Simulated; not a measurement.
# Si_Mg in MgO (Fm-3m), charge +1, part 2 of 2

How does the lattice of MgO (Fm-3m) respond to Si_Mg at charge +1, and which states lie at the filling edge? The model is a cell of 54 host atoms with 1 Mg taken out and 1 Si put in.

Plane-wave PAW DFT, r2SCAN; relaxation and single points of a defect supercell at fixed charge in a uniform background.

So far: The starting structure; Geometry, r2SCAN.

## 3. Single point on the relaxed structure

Level of this step: plane-wave PAW DFT, r2SCAN; single point of a charged defect supercell on the structure relaxed with r2SCAN; PAW set soft_1.

The relaxed structure is kept and the sampling changed to a 2×2×2 shifted mesh. This run also reports how far each state near the gap is spread, and the spin density at the nuclei.

The sampling is now a 2×2×2 shifted mesh.

The input, qp1_M1.point/input.yaml:

```yaml
crystal:
  checkpoint: "../qp1_M1.relax.run"
  host: checkpoint
total_charge: 1
basis:
  ecutwfc: 500
  xc_grid: 2
hamiltonian:
  xc: r2scan
  pseudopotentials: { kind: paw, paw: { folder: soft_1 } }
kpoints:
  mp_grid: { grid: [2, 2, 2], shift: [0.5, 0.5, 0.5] }
magnetization:
  spin_polarized: true
  initial_magnetization: 1
  spin_locking: { lock_magnetization: hard }
scf:
  occupations: { method: fermi_dirac, width: 0.01 }
  max_iter: 100
output:
  forces: true
  eigenvalues: true
  charged_corrections:
    epsilon: 3.24
    static_epsilon: 10.37
    defect_position: [0.666667, 0.666667, 0.333333]
  eigenstates: { localisation: true }
  populations: true
  efg: {}
checkpoint:
  read: "../qp1_M1.relax.run"
  write: "../qp1_M1.point.run"
  compress: false
  write_wavefunctions: false
  write_every: 100000
```

Launch:

```console
dft run input.yaml --threads 4 --pin off --max-ram 7536MiB --backend cpu --events-out ev --progress --plain --runs-dir out
```

Numbers of over 12 decimals in the logs are rounded to 6 here.

What it wrote:

```text
[...]
Warning: at least one further symmetry operation maps every atom of the structure, as the run holds it, onto an atom to within 2.97e-5 (fractional), and is not used: no operation is sought that the atoms, as the run holds them, miss by more than 2.00e-5, [...]
[...]
crystal.checkpoint: the structure is that of <dir>, a `relax` run, at its step 11: its result, under r2scan at a charge of 1 e; 54 atoms read, 0 with a starting moment; crystal.structure_sha256 for this input is
[...]
Crystal: 54 atoms, lattice volume = 502.776 Å³
Basis set: ecut = 500 eV, 12675 PW (Γ), exchange–correlation on 144×144×144 points (8 copies of the dense FFT grid, shifted against one another)
Bands: 267, of which v1, the nominal top of the filled ones, is band 213 counted from 1 (212 counted from 0)
Symmetry: 1 space group operations
[...]
k-points: 4 of 8 (time reversal used)
[...]
Stability of the state it starts from, as read at its close in the collinear treatment: not read, because the mixer in use, unlike msr1, does not test its closes by its own steps (another_mixer); its run was given moments
Starting moments: Σ|m| = 1 μB on 54 of 54 sites; this step starts from the density that it was given
[...]
SCF iter   9: F=-66173.331691 eV  HF=-66173.331691 eV  |F-HF|=6.11e-10  |Δ(HF+E_count)|=   1.55e-8  Δρ=1.57e-6 (↑1.57e-6 ↓1.55e-6)  dr2=2.89e-8  dr2_τ=5.71e-10  dr2_m=2.96e-10  M=1.000 μB ∫|m|=1.114 μB  ethr=2.35e-11  ⟨swp⟩=6.9  Hψ=7023  notcnv=0
SCF 1 converged in 9 iterations: F = -66173.331691 eV  dr2 = 2.89e-8
[...]
this state was not tested for a lower state beside it, because the mixer in use, unlike msr1, does not test its closes by its own steps (another_mixer; see scf.mixing.algorithm and scf.lower_state_search)
SCF converged after 9 iterations
Magnetization: 1.0000 μB (213.0000 up, 212.0000 down)
Absolute magnetization: 1.1118 μB (∫|ρ↑−ρ↓|, with the PAW one-centre terms)
[...]
Per-site moments (μB) at R_I (Å): [(0.00333234, 0.838376), (0.000985143, 0.867291), (8.807632625672382e-6, 0.866756), [... 51 left out ...]
Free energy (F): -66173.331691 eV
[...]
Internal energy: -66173.331691 eV  (E = F + TS)
E sigma→0 (E₀):  -66173.331691 eV
Fermi energy:    12.360360 (↑ 12.863398, ↓ 10.382203) eV
[...]
--- Forces (eV/Å), atoms counted from 1 ---
  atom   1  Mg     0.00293743     0.00282095    -0.02030452
  atom   2  O      0.00716179     0.00678938    -0.00533379
  [... 12 atoms left out ...]
  atom  15  Mg     0.00142416    -0.01485873    -0.01490154
  [... 12 atoms left out ...]
  atom  28  O     -0.02530437    -0.02605807    -0.15526747
  [... 3 atoms left out ...]
  atom  32  O     -0.02660409    -0.15523427    -0.02614937
  [... 1 atom left out ...]
  atom  34  O      0.13705911     0.00010700    -0.00049895
  [... 4 atoms left out ...]
  atom  39  Mg    -0.01493040     0.00059189    -0.01584295
  [... 4 atoms left out ...]
  atom  44  O     -0.15385169    -0.02796029    -0.02711293
  [... 1 atom left out ...]
  atom  46  O     -0.00060291     0.13570044     0.00001369
  [... 3 atoms left out ...]
  atom  50  O     -0.00146111    -0.00066102     0.13589151
  atom  51  Si     0.03546228     0.03566529     0.03480348
  [... 1 atom left out ...]
  atom  53  Mg    -0.01556456    -0.01589856     0.00064836
  [... 1 atom left out ...]
  max |Σ_I F_I| component: 2.48e-2 eV/Å
--- PAW observables at the nuclei: V_zz in 10²¹ V/m², potentials from the cell's mean, atoms counted from 1 ---
  [... 28 lines on atoms farther from the defect left out ...]
  atom  15  Mg V_zz =    +0.385574   η = 0.8304   by run symmetry: allowed
            electrostatic potential = -1105.752734 V   contact ρ = 7811.386366 e/Å³   contact ρ_s (e/Å³): all electrons -0.025400, valence -0.024869
  [... 24 lines on atoms farther from the defect left out ...]
  atom  28  O  V_zz =    +5.221381   η = 0.0115   by run symmetry: allowed
[...]
atom  32  O  V_zz =    +5.221374   η = 0.0113   by run symmetry: allowed
[...]
atom  34  O  V_zz =    +1.247781   η = 0.2689   by run symmetry: allowed
[...]
atom  39  Mg V_zz =    +0.384994   η = 0.8340   by run symmetry: allowed
[...]
atom  44  O  V_zz =    +5.220819   η = 0.0111   by run symmetry: allowed
[...]
atom  46  O  V_zz =    +1.242352   η = 0.2716   by run symmetry: allowed
[...]
atom  50  O  V_zz =    +1.243408   η = 0.2721   by run symmetry: allowed
[...]
atom  51  Si V_zz =    -4.456075   η = 0.0005   by run symmetry: allowed
[...]
atom  53  Mg V_zz =    +0.386068   η = 0.8398   by run symmetry: allowed
[...]
--- Charged-cell corrections in eV (Makov–Payne, q = +1.000 e, ε = 3.240 of the electrons, 10.370 with the ions) ---
[...]
E_corr1          = +0.807157  (monopole, q²α_M/2εL)
  F Makov-Payne    = n/a  (the rows are of the electrons' constant alone; dft place-levels tells what screens the charge)
[...]
--- Band table (eV; the first three rows and the last of 8) ---
[...]
[... further k-points left out ...]
--- Löwdin populations: 54 sites ---
  site symbol       q [e]    m [muB]
     0     Mg      8.4327     0.0040
     1      O      7.4132     0.0011
  [... 12 atoms left out ...]
    14     Mg      8.4288    -0.0003
  [... 12 atoms left out ...]
    27      O      7.1401     0.0345
  [... 3 atoms left out ...]
    31      O      7.1401     0.0344
  [... 1 atom left out ...]
    33      O      7.3233     0.0769
  [... 4 atoms left out ...]
    38     Mg      8.4288    -0.0003
  [... 4 atoms left out ...]
    43      O      7.1402     0.0345
  [... 1 atom left out ...]
    45      O      7.3235     0.0769
  [... 3 atoms left out ...]
    49      O      7.3234     0.0769
    50     Si      2.9719     0.5800
  [... 1 atom left out ...]
    52     Mg      8.4288    -0.0003
  [... 1 atom left out ...]
  spilling = 0.008552 (of n_electrons = 425.000000)
```

It took 2.4 min on 4 threads of Arm Neoverse V1, shared host; peak memory 3.8 GiB.

The column dr2 measures how far the density is from self-consistency, as an energy; F and HF (Harris–Foulkes) agree once it is small.

Under r2SCAN at a 2×2×2 shifted mesh the largest force component on this structure is 0.16 eV/Å, so it isn't at rest in these settings.

From eigenstates.tsv, first k-point; energies on the run's zero. The participation number counts the atoms that a state is spread over, of 54; bands count from 0.

| spin | band | energy (eV) | occupation | participation | largest share on | share |
| --- | --- | --- | --- | --- | --- | --- |
| down | 206 | 7.252 | 1.00 | 18.3 | O4 | 0.08 |
| down | 207 | 7.266 | 1.00 | 23.9 | O52 | 0.09 |
| down | 208 | 7.390 | 1.00 | 24.4 | O26 | 0.06 |
| down | 209 | 7.390 | 1.00 | 24.4 | O24 | 0.06 |
| down | 210 | 7.721 | 1.00 | 19.5 | O50 | 0.11 |
| down | 211 | 7.721 | 1.00 | 19.5 | O46 | 0.10 |
| down | 212 | 13.037 | 0.00 | 12.8 | Si51 | 0.24 |
| down | 213 | 14.530 | 0.00 | 18.8 | Si51 | 0.19 |
| down | 214 | 15.627 | 0.00 | 48.0 | Si51 | 0.04 |
| down | 215 | 16.014 | 0.00 | 27.6 | Si51 | 0.10 |
| down | 216 | 16.014 | 0.00 | 27.6 | Si51 | 0.10 |
| up | 207 | 7.246 | 1.00 | 24.7 | O52 | 0.08 |
| up | 208 | 7.366 | 1.00 | 26.3 | O52 | 0.06 |
| up | 209 | 7.366 | 1.00 | 26.3 | O24 | 0.06 |
| up | 210 | 7.673 | 1.00 | 23.7 | O42 | 0.07 |
| up | 211 | 7.673 | 1.00 | 23.7 | O4 | 0.07 |
| up | 212 | 11.503 | 1.00 | 5.2 | Si51 | 0.38 |
| up | 213 | 14.043 | 0.00 | 48.1 | Si51 | 0.05 |
| up | 214 | 15.572 | 0.00 | 48.4 | Si51 | 0.04 |
| up | 215 | 15.726 | 0.00 | 17.6 | Si51 | 0.17 |
| up | 216 | 15.726 | 0.00 | 17.6 | Si51 | 0.17 |
| up | 217 | 16.322 | 0.00 | 49.7 | O52 | 0.03 |

Under r2SCAN at the first k-point of a 2×2×2 shifted mesh, the highest filled state is spin up, spread over 5 of 54 atoms, and the lowest empty one, 1.53 eV above it, is spin down, spread over 13 of 54 atoms.

Löwdin populations of the atoms near the centre, and their excess over far atoms of the same element, which can also hold differences between inequivalent host sites (the log counts sites from 0):

| atom | distance from the centre (Å) | electrons | excess |
| --- | --- | --- | --- |
| Si51 | 0.28 | 2.972 | - |
| O44 | 1.91 | 7.140 | -0.280 |
| O28 | 1.92 | 7.140 | -0.280 |
| O32 | 1.92 | 7.140 | -0.280 |
| O46 | 2.19 | 7.323 | -0.096 |
| O50 | 2.19 | 7.323 | -0.096 |
| O34 | 2.19 | 7.323 | -0.097 |
| Mg15 | 2.91 | 8.429 | -0.005 |

The largest moments in the atoms' spheres: Si51 0.18, O50 0.08, O46 0.08, O34 0.08, O44 0.04, O28 0.04 μB.

Contact couplings A = (2/3) μ0 ge μB gN μN ρs / (2S h), for each element's most abundant magnetic isotope:

| atom | isotope | distance from the centre (Å) | contact spin density (e/Å³) | A (MHz) |
| --- | --- | --- | --- | --- |
| Si51 | 29Si | 0.28 | 17.7 | -2333.1 |
| O50 | 17O | 2.19 | 1.35 | -121.5 |
| O34 | 17O | 2.19 | 1.35 | -121.5 |
| O46 | 17O | 2.19 | 1.35 | -121.5 |
| O44 | 17O | 1.91 | 0.713 | -64.0 |
| O28 | 17O | 1.92 | 0.712 | -63.9 |
| O32 | 17O | 1.92 | 0.712 | -63.9 |
| Mg1 | 25Mg | 4.22 | 0.163 | -6.6 |
| Mg11 | 25Mg | 4.22 | 0.163 | -6.6 |
| Mg23 | 25Mg | 4.23 | 0.163 | -6.6 |

From the caveats of place-levels on the r2SCAN run of this state at a 2×2×2 shifted mesh, each cut to its opening words:

- charge +1 (1 μB): it parts from the run at its places by a charge that spreads by about 1.3 Å along one vector (1.3 Å or more is wide), by the spins about the atoms, where the [...]
- charge +1 (1 μB): its alignment with the host at atomic sites is doubtful: the cell is too small to show whether the defect's potential has decayed: take a larger one
- charge +1 (1 μB): the far atoms show a dipole or second moment of the defect's charge, for which the correction takes or leaves out 0.245 eV: further moments aren't read, and [...]
- charge +1 (1 μB): flagged: stability check not made

## 4. Outcome

```
charge                                                                 : +1
total moment                                                           : 1.00 μB, locked in the input
energy gained in the first finished relaxation of this state as set up : 1.61 eV, from the randomly displaced start
largest displacement from the ideal sites                              : 0.27 Å
neighbours of Si51                                                     : O 1.77, O 1.77, O 1.77, O 2.36, O 2.36, O 2.36 Å
move of Si51 off its site                                              : 0.27 Å
highest filled state at the first k-point                              : spin up, spread over 5 of 54 atoms
lowest empty state at the first k-point                                : 1.53 eV above it, spin down, spread over 13 of 54 atoms
```

What this shows: At charge +1 the cell relaxes by 1.61 eV from its start (a figure that depends in part on that start) in its first finished relaxation; after the last one (r2SCAN) atoms stand up to 0.27 Å from the ideal sites; at the first k-point the highest filled state is spread over 5 of 54 atoms and the lowest empty one lies 1.53 eV above it. place-levels (r2SCAN) holds charge +1 at 1 μB, and puts (+2/+1) at 4.92 eV (no change of the lowest state) and (+1/0) at 4.32 eV (no change of the lowest state) above the valence top, with a gap of 5.68 eV. The energy fell by 1.614 eV from the randomly displaced start; against the sites as typed, Si51 ends farthest off, by 0.27 Å, once the mean shift is taken out. Against a neutral run at the same places, place-levels reads the difference in charge as wide (1.33 Å where it is widest against the cell, wide from 1.26 Å); the carrier so read can be that of either run. Limits: the images are only 8.9 Å apart; r2SCAN makes the gap too small and tends to spread out bound carriers; force components of up to 0.16 eV/Å remain in a run at the final settings.

[Logs are printed without paths, hosts, clocks, repeated set-up lines and the standing remarks that a program may print on its own settings, such as how far it seeks lower states.]

[Hosts, paths, dates, database ids (printed as entryN), source tags and the programs' standing remarks are cut or masked in the printed files.]

[A defect's name tells the site on which it was built; relaxed atoms can leave that site.]

[For some hosts the program warned that the k-mesh of the response run may be too coarse for force constants and the static dielectric constant; such warnings are not shown here.]
